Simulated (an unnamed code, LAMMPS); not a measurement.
## Which site? a vacancy of O in glassy 68GeO2-32ZnO (mol %) (91 atoms)

At which site of glassy 68GeO2-32ZnO (mol %) (91 atoms) does a vacancy of O cost least, and what about the site decides it?

Program: the unnamed code. Level of theory: Kohn-Sham DFT, PBE, PAW (set soft_2), plane waves. Results are calculated unless marked as measured.

## Step 1: The structure

The cell holds 91 atoms: 23 Ge, 11 Zn and 57 O. Cell: a = 11.046 Å, b = 11.046 Å, c = 11.046 Å, α = 90.0°, β = 90.0°, γ = 90.0°. 91 atoms (23 Ge, 11 Zn, 57 O) placed at random at 4 g/cm³, melted at 4000 K for 10 ps at fixed volume with the Morse and Coulomb pair potential with partial charges (Pedone, Malavasi, Menziani, Cormack and Segre, J. Phys. Chem. B 110, 11780 (2006)). Quenched from 4000 K to 300 K at 50 K/ps and fixed volume, held 10 ps at zero pressure, then minimised at fixed cell.

Limits known from the start: The quench rate of 50 K/ps far exceeds what a furnace or splat quench reaches, so expect more defects and frozen-in strain than in a real sample. The starting topology of bonds comes from the classical model, and needn't be the one that DFT or experiment would give. Sampling is at Γ alone, for a cell whose shortest periodic width is 11 Å.

## Step 2: Single point at the start

The forces at the start show how far the geometry lies from a minimum of this functional.

Input file input.yaml:

```yaml
crystal:
  lattice:
    - [11.04645, 0.0, 0.0]
    - [0.0, 11.04645, 0.0]
    - [0.0, 0.0, 11.04645]
  atoms:
    - { symbol: Ge, position: [0.59686, 0.01404, 0.08646] }
    - { symbol: Ge, position: [0.5484, 0.54177, 0.29172] }
    - { symbol: Ge, position: [0.02715, 0.6737, 0.7933] }
    - { symbol: Ge, position: [0.33955, 0.97087, 0.46308] }
    - { symbol: Ge, position: [0.54077, 0.74296, 0.75778] }
    - { symbol: Ge, position: [0.37567, 0.4003, 0.09589] }
    - { symbol: Ge, position: [0.93304, 0.25959, 0.05586] }
    - { symbol: Ge, position: [0.88374, 0.86193, 0.4034] }
    - { symbol: Ge, position: [0.01311, 0.56976, 0.32313] }
    - { symbol: Ge, position: [0.81442, 0.06248, 0.88496] }
    - { symbol: Ge, position: [0.43545, 0.51533, 0.57534] }
    - { symbol: Ge, position: [0.10236, 0.49804, 0.03705] }
    - { symbol: Ge, position: [0.79116, 0.37508, 0.27981] }
    - { symbol: Ge, position: [0.53854, 0.23388, 0.65507] }
    - { symbol: Ge, position: [0.77345, 0.37706, 0.74154] }
    - { symbol: Ge, position: [0.72708, 0.75399, 0.16193] }
    - { symbol: Ge, position: [0.97231, 0.14375, 0.3519] }
    - { symbol: Ge, position: [0.26039, 0.18118, 0.27689] }
    - { symbol: Ge, position: [0.01957, 0.20673, 0.65364] }
    - { symbol: Ge, position: [0.76997, 0.62376, 0.90265] }
    - { symbol: Ge, position: [0.15848, 0.7973, 0.27962] }
    - { symbol: Ge, position: [0.31334, 0.97304, 0.05464] }
    - { symbol: Ge, position: [0.13454, 0.47301, 0.5839] }
    - { symbol: Zn, position: [0.63665, 0.83724, 0.4919] }
    - { symbol: Zn, position: [0.50734, 0.17907, 0.91064] }
    - { symbol: Zn, position: [0.782, 0.57091, 0.48851] }
    - { symbol: Zn, position: [0.82282, 0.84627, 0.68186] }
    - { symbol: Zn, position: [0.07555, 0.96321, 0.87402] }
    - { symbol: Zn, position: [0.6064, 0.06323, 0.39596] }
    - { symbol: Zn, position: [0.34378, 0.99276, 0.76875] }
    - { symbol: Zn, position: [0.09949, 0.92818, 0.63747] }
    - { symbol: Zn, position: [0.78635, 0.09002, 0.57133] }
    - { symbol: Zn, position: [0.34578, 0.66157, 0.12394] }
    - { symbol: Zn, position: [0.95846, 0.95437, 0.14109] }
    - { symbol: O, position: [0.95113, 0.86739, 0.55536] }
    - { symbol: O, position: [0.87004, 0.70231, 0.80467] }
    - { symbol: O, position: [0.45211, 0.14142, 0.74411] }
    - { symbol: O, position: [0.61067, 0.08123, 0.22237] }
    - { symbol: O, position: [0.95344, 0.14085, 0.15628] }
    - { symbol: O, position: [0.33787, 0.11484, 0.39636] }
    - { symbol: O, position: [0.62741, 0.67289, 0.86849] }
    - { symbol: O, position: [0.75631, 0.96824, 0.44392] }
    - { symbol: O, position: [0.48831, 0.92703, 0.45265] }
    - { symbol: O, position: [0.6503, 0.28162, 0.75858] }
    - { symbol: O, position: [0.45361, 0.51674, 0.17104] }
    - { symbol: O, position: [0.96834, 0.14374, 0.51862] }
    - { symbol: O, position: [0.05708, 0.57127, 0.67959] }
    - { symbol: O, position: [0.11739, 0.32495, 0.62959] }
    - { symbol: O, position: [0.854, 0.25177, 0.34786] }
    - { symbol: O, position: [0.05382, 0.3503, 0.02062] }
    - { symbol: O, position: [0.87581, 0.19921, 0.92662] }
    - { symbol: O, position: [0.07673, 0.49555, 0.44186] }
    - { symbol: O, position: [0.3192, 0.30803, 0.20854] }
    - { symbol: O, position: [0.97538, 0.9861, 0.34035] }
    - { symbol: O, position: [0.65033, 0.80496, 0.66434] }
    - { symbol: O, position: [0.78443, 0.73734, 0.45111] }
    - { symbol: O, position: [0.83521, 0.83384, 0.23817] }
    - { symbol: O, position: [0.23988, 0.88695, 0.37604] }
    - { symbol: O, position: [0.78873, 0.66358, 0.0507] }
    - { symbol: O, position: [0.04366, 0.53399, 0.17654] }
    - { symbol: O, position: [0.67952, 0.07109, 0.96476] }
    - { symbol: O, position: [0.11553, 0.20494, 0.3281] }
    - { symbol: O, position: [0.91303, 0.96387, 0.9573] }
    - { symbol: O, position: [0.2591, 0.49324, 0.04144] }
    - { symbol: O, position: [0.05878, 0.59498, 0.92462] }
    - { symbol: O, position: [0.49207, 0.55511, 0.43427] }
    - { symbol: O, position: [0.79873, 0.01987, 0.73773] }
    - { symbol: O, position: [0.62153, 0.16266, 0.54553] }
    - { symbol: O, position: [0.45383, 0.32241, 0.99332] }
    - { symbol: O, position: [0.6324, 0.66462, 0.24739] }
    - { symbol: O, position: [0.28174, 0.51411, 0.57949] }
    - { symbol: O, position: [0.10504, 0.85729, 0.14894] }
    - { symbol: O, position: [0.45585, 0.0432, 0.02781] }
    - { symbol: O, position: [0.23937, 0.99371, 0.92208] }
    - { symbol: O, position: [0.79354, 0.47639, 0.86027] }
    - { symbol: O, position: [0.89076, 0.28653, 0.6945] }
    - { symbol: O, position: [0.23843, 0.6665, 0.2614] }
    - { symbol: O, position: [0.64449, 0.86787, 0.09726] }
    [... 7 atom lines left out ...]
    - { symbol: O, position: [0.02689, 0.72565, 0.3485] }
    - { symbol: O, position: [0.64577, 0.42008, 0.29849] }
    - { symbol: O, position: [0.35562, 0.83297, 0.10206] }
    - { symbol: O, position: [0.83336, 0.3523, 0.13284] }
    - { symbol: O, position: [0.86486, 0.50573, 0.33928] }
    - { symbol: O, position: [0.08668, 0.81297, 0.77583] }
kpoints:
  mp_grid: { grid: [1, 1, 1] }
hamiltonian:
  xc: pbe
scf:
  occupations: { method: fixed }
output:
  forces: true
```

Command:

```bash
dft run input.yaml --threads 4 --pin off --max-ram 8192MiB --backend cpu --events-out ev --progress --plain --runs-dir out
```

Numbers of over 12 decimals in the logs are rounded to 6 here.

Log:

```text
Engine: dft, aarch64-unknown-linux-gnu
Pseudopotentials: kind: paw
Pseudopotential: Ge, paw, valence charge 14, recommended cutoff 420 eV (normal), Ge.paw
Pseudopotential: Zn, paw, valence charge 12, recommended cutoff 420 eV (normal), Zn.paw
Pseudopotential: O, paw, valence charge 6, recommended cutoff 420 eV (normal), O.paw
[... 5 lines on functional and potentials left out ...]
Crystal: 91 atoms, lattice volume = 1347.933 Å³
Basis set: ecut = 420 eV, 26193 PW (Γ), exchange–correlation on 150×150×150 points (8 copies of the dense FFT grid, shifted against one another)
Bands: 489, of which v1, the nominal top of the filled ones, is band 398 counted from 1 (397 counted from 0)
Symmetry: 1 space group operations
Space group: P1 (ITA 1), of the structure as read, at distance tolerance 1.1e-4 Å
k-points: 1
[... 7 lines on functional and potentials left out ...]
Initial density: superposition of atomic densities (neutral atoms: chi_scale 0, normalization atom), corrected by the library's trained network
Initial wavefunctions: pseudopotential atomic-orbital guess
Functional: x = pbe(κ = 0.804, μ = 0.219515), c = pbe(β = 0.066725)
SCF iter   1: F=—  HF=-167622.817569 eV  |F-HF|=—  |Δ(HF+E_count)|=         —  Δρ=2.50e-3  dr2=8.48e-2  ethr=1.77e-3  ⟨swp⟩=5.0  Hψ=1531  notcnv=0  defer=88
preconditioner: auto → Resta (q_TF=auto, 2.499 Å⁻¹)  ε∞=3.2  [insulator: Δε(μ)=1.491 eV  Ē_g=19.026 eV  n_scr=364 (ndim 8)  ℏωp=28.5 eV  f_vac=0.241  ε∞_Penn≈3.2]
SCF iter   2: F=—  HF=-167622.824628 eV  |F-HF|=—  |Δ(HF+E_count)|=   7.06e-3  Δρ=1.33e-3  dr2=1.78e-2  ethr=1.07e-5  ⟨swp⟩=2.0  Hψ=816  notcnv=0  defer=89
SCF iter   3: F=—  HF=-167622.827266 eV  |F-HF|=—  |Δ(HF+E_count)|=   2.64e-3  Δρ=5.60e-4  dr2=5.31e-3  ethr=2.24e-6  ⟨swp⟩=2.0  Hψ=670  notcnv=0  defer=89
SCF iter   4: F=—  HF=-167622.827745 eV  |F-HF|=—  |Δ(HF+E_count)|=   4.79e-4  Δρ=1.65e-4  dr2=4.31e-4  ethr=6.67e-7  ⟨swp⟩=2.0  Hψ=644  notcnv=0  defer=89
SCF iter   5: F=—  HF=-167622.827902 eV  |F-HF|=—  |Δ(HF+E_count)|=   1.56e-4  Δρ=1.06e-4  dr2=1.41e-4  ethr=5.42e-8  ⟨swp⟩=2.0  Hψ=660  notcnv=0  defer=89
SCF iter   6: F=—  HF=-167622.827899 eV  |F-HF|=—  |Δ(HF+E_count)|=   2.24e-6  Δρ=2.92e-5  dr2=1.20e-5  ethr=1.77e-8  ⟨swp⟩=2.0  Hψ=684  notcnv=0  defer=86
SCF iter   7: F=—  HF=-167622.826272 eV  |F-HF|=—  |Δ(HF+E_count)|=   1.63e-3  Δρ=1.78e-5  dr2=3.77e-6  ethr=1.51e-9  ⟨swp⟩=2.0  Hψ=882  notcnv=0  defer=86
SCF iter   8: F=—  HF=-167622.826273 eV  |F-HF|=—  |Δ(HF+E_count)|=   8.06e-7  Δρ=6.45e-6  dr2=5.50e-7  ethr=4.74e-10  ⟨swp⟩=2.0  Hψ=693  notcnv=0  defer=86
SCF iter   9: F=—  HF=-167622.826273 eV  |F-HF|=—  |Δ(HF+E_count)|=   3.29e-7  Δρ=2.89e-6  dr2=1.09e-7  ethr=1.26e-11  ⟨swp⟩=4.0  Hψ=1507  notcnv=0
SCF iter  10: F=-167622.826273 eV  HF=-167622.826273 eV  |F-HF|=6.98e-10  |Δ(HF+E_count)|=   1.62e-8  Δρ=1.24e-6  dr2=2.02e-8  ethr=1.26e-11  ⟨swp⟩=4.0  Hψ=1313  notcnv=0
SCF 1 converged in 10 iterations: F = -167622.826273 eV  dr2 = 2.02e-8
  greatest PAW one-centre occupation: 0.999 electrons in one spin orbital (limit 2), on the Ge atom at site 7 (counted from 0), in its partial waves of l = 2
SCF converged after 10 iterations
Free energy (F): -167622.826273 eV
Harris-Foulkes:  -167622.826273 eV  (|F-HF|=6.98e-10)
Internal energy: -167622.826273 eV  (E = F + TS)
E sigma→0 (E₀):  -167622.826273 eV
Fermi energy:    4.471366 eV
--- Per-component energies (eV) ---
  E_band       = -6032.931963
  E_kinetic    = 14036.736670
  E_local      = -124080.929367  (includes V_loc(G=0)·N_el)
  E_nonlocal   = 19392.935377
  E_hartree    = 52982.160891
  E_xc         = -7393.884500
  E_vxc        = -7355.113949  (∫ρ·V_xc dr)
  E_paw        = -75823.940503  (= ΣΔE_a)
  E_vpaw       = -13991.019119  (= ΣTr[D̂ρ^β])
  E_aug_tail   = 0.146964  (compensation charges beyond the density's cutoff)
  E_ewald      = -46736.051805
  E_smearing   = -0.000000  (= −TS)
  E_closure    = -0.000000  (closes the sum)
  Σ components = -167622.826273   (vs F -167622.826273, Δ=0.00e0)
--- Forces (eV/Å), atoms counted from 1 ---
  atom   1  Ge     0.89702840    -0.74066049     2.11611106
  atom   2  Ge     1.01247324    -0.11187382     0.35917121
  atom   3  Ge     0.16555405    -1.24239545    -0.08478672
  atom   4  Ge    -0.44450536    -0.41571265    -1.34077433
  atom   5  Ge     0.24873987     0.51237718    -0.24703414
  atom   6  Ge    -0.29691561    -2.51663753    -0.09280190
  atom   7  Ge    -0.25713412    -0.77874096     1.67995785
  atom   8  Ge    -0.24704366    -0.30164290     0.20389478
  atom   9  Ge     0.77617259     0.30550306    -0.41895254
  atom  10  Ge     0.55126686    -0.46339481     0.93971009
  atom  11  Ge     0.64938514    -0.49886170     0.85505963
  atom  12  Ge    -0.84837438    -0.46635956     0.57689930
  atom  13  Ge     1.49884390    -0.46710922    -1.02304682
  atom  14  Ge     0.52838288     0.82172506    -0.44003697
[...]
atom  90  O     -0.42201774     0.99381932     0.44466364
  atom  91  O      1.02534597     1.47638773    -0.11582569
  max |Σ_I F_I| component: 2.86e-5 eV/Å
```

Wall time 17 s (4 threads of Arm Neoverse V2, shared host); peak memory 1.9 GiB; 66 s of CPU time.

The column dr2 measures how far the density is from self-consistency, as an energy; F and HF (Harris–Foulkes) agree once it is small.

The r.m.s. force at the start is 0.90 eV/Å.

## Step 3: Relaxation

With the cell held, the atoms are moved downhill towards a nearby minimum.

Input file input.yaml:

```yaml
crystal:
  lattice:
    - [11.04645, 0.0, 0.0]
    - [0.0, 11.04645, 0.0]
    - [0.0, 0.0, 11.04645]
  atoms:
    [... the 91 atom lines of step 2 ...]
kpoints:
  mp_grid: { grid: [1, 1, 1] }
hamiltonian:
  xc: pbe
scf:
  occupations: { method: fixed }
output:
  forces: true
relax:
  f_tol: 0.05
  max_steps: 120
```

Log:

```text
[...]
Crystal: 91 atoms, lattice volume = 1347.933 Å³
Basis set: ecut = 420 eV, 26193 PW (Γ), exchange–correlation on 150×150×150 points (8 copies of the dense FFT grid, shifted against one another)
Bands: 489, of which v1, the nominal top of the filled ones, is band 398 counted from 1 (397 counted from 0)
Symmetry: 1 space group operations
[...]
k-points: 1
[...]
SCF iter   1: F=—  HF=-167622.817569 eV  |F-HF|=—  |Δ(HF+E_count)|=         —  Δρ=2.50e-3  dr2=8.48e-2  ethr=1.77e-3  ⟨swp⟩=5.0  Hψ=1531  notcnv=0  defer=88
[...]
SCF iter   5: F=—  HF=-167622.826259 eV  |F-HF|=—  |Δ(HF+E_count)|=   1.06e-4  Δρ=1.06e-4  dr2=1.40e-4  ethr=5.42e-8  ⟨swp⟩=2.0  Hψ=660  notcnv=0  defer=89
SCF iter   6: F=-167622.826268 eV  HF=-167622.826266 eV  |F-HF|=2.38e-6  |Δ(HF+E_count)|=   6.97e-6  Δρ=2.92e-5  dr2=1.21e-5  ethr=7.85e-9  ⟨swp⟩=2.0  Hψ=1455  notcnv=0
SCF 1 converged in 6 iterations: F = -167622.826268 eV  dr2 = 1.21e-5
[...]
relax step   1: F+E_penalty+E_count = -167622.82626811 eV  Δ(F+E_penalty+E_count) = +0.000e0 eV  max|allowed force component| = 2.601e0 eV/Å  Δτ_max = 0.0000 Å  (6 SCF iters, dr2 threshold 6.25e-5 eV, accepted)
[...]
relax step   2: F+E_penalty+E_count = -167626.73922500 eV  Δ(F+E_penalty+E_count) = -3.913e0 eV  max|allowed force component| = 1.742e0 eV/Å  Δτ_max = 0.1061 Å  (7 SCF iters, dr2 threshold 1.00e-4 eV, accepted)
[...]
relax step   3: F+E_penalty+E_count = -167629.59384275 eV  Δ(F+E_penalty+E_count) = -2.855e0 eV  max|allowed force component| = 6.025e-1 eV/Å  Δτ_max = 0.1940 Å  (7 SCF iters, dr2 threshold 1.00e-4 eV, accepted)
relax step   4: F+E_penalty+E_count = -167630.28375909 eV  Δ(F+E_penalty+E_count) = -6.899e-1 eV  max|allowed force component| = 9.265e-1 eV/Å  Δτ_max = 0.2000 Å  (8 SCF iters, dr2 threshold 4.34e-5 eV, accepted)
relax step   5: F+E_penalty+E_count = -167630.54197831 eV  Δ(F+E_penalty+E_count) = -2.582e-1 eV  max|allowed force component| = 7.235e-1 eV/Å  Δτ_max = 0.1922 Å  (8 SCF iters, dr2 threshold 1.00e-4 eV, accepted)
relax step   6: F+E_penalty+E_count = -167630.79585650 eV  Δ(F+E_penalty+E_count) = -2.539e-1 eV  max|allowed force component| = 5.332e-1 eV/Å  Δτ_max = 0.2000 Å  (7 SCF iters, dr2 threshold 1.00e-4 eV, accepted)
relax step   7: F+E_penalty+E_count = -167630.88262573 eV  Δ(F+E_penalty+E_count) = -8.677e-2 eV  max|allowed force component| = 2.586e-1 eV/Å  Δτ_max = 0.2000 Å  (7 SCF iters, dr2 threshold 1.00e-4 eV, accepted)
relax step   8: F+E_penalty+E_count = -167630.90639184 eV  Δ(F+E_penalty+E_count) = -2.377e-2 eV  max|allowed force component| = 2.859e-1 eV/Å  Δτ_max = 0.0643 Å  (6 SCF iters, dr2 threshold 1.57e-5 eV, accepted)
relax step   9: F+E_penalty+E_count = -167630.90126798 eV  Δ(F+E_penalty+E_count) = +5.124e-3 eV  max|allowed force component| = 1.809e-1 eV/Å  Δτ_max = 0.2000 Å  (8 SCF iters, dr2 threshold 1.92e-5 eV, rejected (line search))
relax step  10: F+E_penalty+E_count = -167630.94508938 eV  Δ(F+E_penalty+E_count) = -3.870e-2 eV  max|allowed force component| = 9.319e-2 eV/Å  Δτ_max = 0.1000 Å  (10 SCF iters, accepted)
[...]
relax step  11: F+E_penalty+E_count = -167630.95200067 eV  Δ(F+E_penalty+E_count) = -6.911e-3 eV  max|allowed force component| = 2.175e-2 eV/Å  Δτ_max = 0.0719 Å  (9 SCF iters, accepted)
SCF converged after 9 iterations
Free energy (F): -167630.952001 eV
[...]
Internal energy: -167630.952001 eV  (E = F + TS)
E sigma→0 (E₀):  -167630.952001 eV
Fermi energy:    4.014442 eV
[...]
Σ components = -167630.952001   (vs F -167630.952001, Δ=0.00e0)
--- Forces (eV/Å), atoms counted from 1 ---
  atom   1  Ge     0.00170426     0.00095290    -0.00539680
  atom   2  Ge    -0.01902473    -0.00634593     0.01643811
  atom   3  Ge    -0.00188490     0.00349421    -0.00158541
  atom   4  Ge     0.00870765     0.00015487    -0.00701742
[...]
atom  91  O      0.00312811     0.00545466    -0.00688563
  max |Σ_I F_I| component: 3.22e-5 eV/Å
--- Relaxed structure (11 steps of the walk, 10 accepted, 0 SCFs on fresh bases) ---
  F+E_penalty+E_count = -167630.95200067 eV   max|allowed force component| = 2.175e-2 eV/Å
  atoms:
    - { symbol: Ge, position: [0.589690, -0.0036606, 0.094734] }
    - { symbol: Ge, position: [0.562114, 0.537900, 0.302086] }
    - { symbol: Ge, position: [0.030974, 0.674910, 0.786351] }
    - { symbol: Ge, position: [0.339720, 0.964412, 0.459156] }
[...]
- { symbol: O, position: [0.091388, 0.818550, 0.765592] }
```

The job ended after 2.5 min (4 threads; peak memory 1.9 GiB; 9.5 min of CPU time).

The relaxation converged after 11 steps, 8.13 eV below its start, with a largest force component of 0.022 eV/Å.

## Step 4: Single point at the relaxed geometry

The electronic structure is read at the final geometry, in a run of its own.

Input file input.yaml:

```yaml
crystal:
  lattice:
    - [11.04645, 0.0, 0.0]
    - [0.0, 11.04645, 0.0]
    - [0.0, 0.0, 11.04645]
  atoms:
    - { symbol: Ge, position: [0.58969, 0.99634, 0.09473] }
    - { symbol: Ge, position: [0.56211, 0.5379, 0.30209] }
    - { symbol: Ge, position: [0.03097, 0.67491, 0.78635] }
    - { symbol: Ge, position: [0.33972, 0.96441, 0.45916] }
    - { symbol: Ge, position: [0.54176, 0.71943, 0.75622] }
    - { symbol: Ge, position: [0.38375, 0.38782, 0.1089] }
    [... 79 atom lines left out ...]
    - { symbol: O, position: [0.02327, 0.74814, 0.32999] }
    - { symbol: O, position: [0.66075, 0.41444, 0.31299] }
    - { symbol: O, position: [0.33277, 0.82965, 0.15567] }
    - { symbol: O, position: [0.82731, 0.37246, 0.12096] }
    - { symbol: O, position: [0.8866, 0.53301, 0.33904] }
    - { symbol: O, position: [0.09139, 0.81855, 0.76559] }
kpoints:
  mp_grid: { grid: [1, 1, 1] }
hamiltonian:
  xc: pbe
scf:
  occupations: { method: fixed }
output:
  forces: true
  stress: true
  populations: true
  dos:
    method: { smearing: { sigma: 0.1 } }
    de: 0.1
    projected: { site_lists: { Ge: [Ge], O: [O], Zn: [Zn] } }
  eigenvalues: true
  write_density: true
  write_potential: true
  volumetric_format: npy
  elf: true
```

Log:

```text
[...]
Crystal: 91 atoms, lattice volume = 1347.933 Å³
Basis set: ecut = 420 eV, 26193 PW (Γ), exchange–correlation on 150×150×150 points (8 copies of the dense FFT grid, shifted against one another)
Bands: 489, of which v1, the nominal top of the filled ones, is band 398 counted from 1 (397 counted from 0)
Symmetry: 1 space group operations
[...]
k-points: 1
[...]
SCF iter   1: F=—  HF=-167630.944050 eV  |F-HF|=—  |Δ(HF+E_count)|=         —  Δρ=2.48e-3  dr2=8.75e-2  ethr=1.77e-3  ⟨swp⟩=5.0  Hψ=1622  notcnv=0  defer=88
[...]
SCF iter  10: F=-167630.951996 eV  HF=-167630.951996 eV  |F-HF|=2.27e-9  |Δ(HF+E_count)|=   1.52e-8  Δρ=1.24e-6  dr2=2.09e-8  ethr=1.26e-11  ⟨swp⟩=15.0  Hψ=3657  notcnv=0
SCF 1 converged in 10 iterations: F = -167630.951996 eV  dr2 = 2.09e-8
[...]
SCF converged after 10 iterations
Free energy (F): -167630.951996 eV
[...]
Internal energy: -167630.951996 eV  (E = F + TS)
E sigma→0 (E₀):  -167630.951996 eV
Fermi energy:    4.014419 eV
[...]
--- Forces (eV/Å), atoms counted from 1 ---
  atom   1  Ge     0.00186798     0.00067484    -0.00361069
  atom   2  Ge    -0.01690637    -0.00678555     0.01494712
  atom   3  Ge    -0.00106743     0.00379614    -0.00185448
  atom   4  Ge     0.00869449     0.00138761    -0.00757994
  atom   5  Ge     0.00767801     0.00674601    -0.00962584
  atom   6  Ge    -0.00448848     0.00646974    -0.00173814
  atom   7  Ge    -0.00112688     0.00146989    -0.00052783
  atom   8  Ge    -0.00955978     0.00229479     0.00642280
  atom   9  Ge    -0.00620032    -0.00037597     0.00030266
  atom  10  Ge     0.00929120     0.00025705    -0.01225429
  atom  11  Ge     0.00660166    -0.00814536     0.00220168
  atom  12  Ge    -0.01085143    -0.00667726    -0.00207064
  atom  13  Ge     0.00840382    -0.01619363    -0.00089554
  atom  14  Ge    -0.00761210    -0.00477246    -0.00165249
[...]
atom  90  O     -0.00498962     0.00187549     0.01045743
  atom  91  O      0.00288214     0.00471606    -0.00656979
  max |Σ_I F_I| component: 3.62e-5 eV/Å
--- Stress (GPa, compression-positive) ---
       -0.511371      -0.381977       1.322983
       -0.381977      -1.728494       0.649650
        1.322983       0.649650      -1.720067
  P = ⅓ Tr σ = -1.3200 GPa (-13.200 kbar)
--- Band table (eV) ---
[...]
--- Löwdin populations: 91 sites ---
  site symbol       q [e]
     0     Ge     12.5025
     1     Ge     12.4375
     2     Ge     12.4536
[...]
90      O      6.9476
  spilling = 0.005869 (of n_electrons = 796.000000)
```

It took 26 s on 4 threads; peak memory 2 GiB; 99 s of CPU time.

Read from the output:

```yaml
free_energy: -167630.9520 eV
free_energy_per_atom: -1842.0984 eV/atom
scf_cycles: 10
pressure: -1.32 GPa
r_m_s_force_component: 0.00552 eV/Å
longest_force: 0.0242 eV/Å
fermi_energy: 4.014 eV
spacing_of_highest_filled_and_lowest_empty_level: 1.69 eV
spilling_of_the_projection: 0.005869
```

[end of part 1 of 2]

[Logs are printed without paths, hosts, clocks, repeated set-up lines and the standing remarks that a program may print on its own settings, such as how far it seeks lower states.]

[Hosts, paths, dates, database ids (printed as entryN), source tags and the programs' standing remarks are cut or masked in the printed files.]
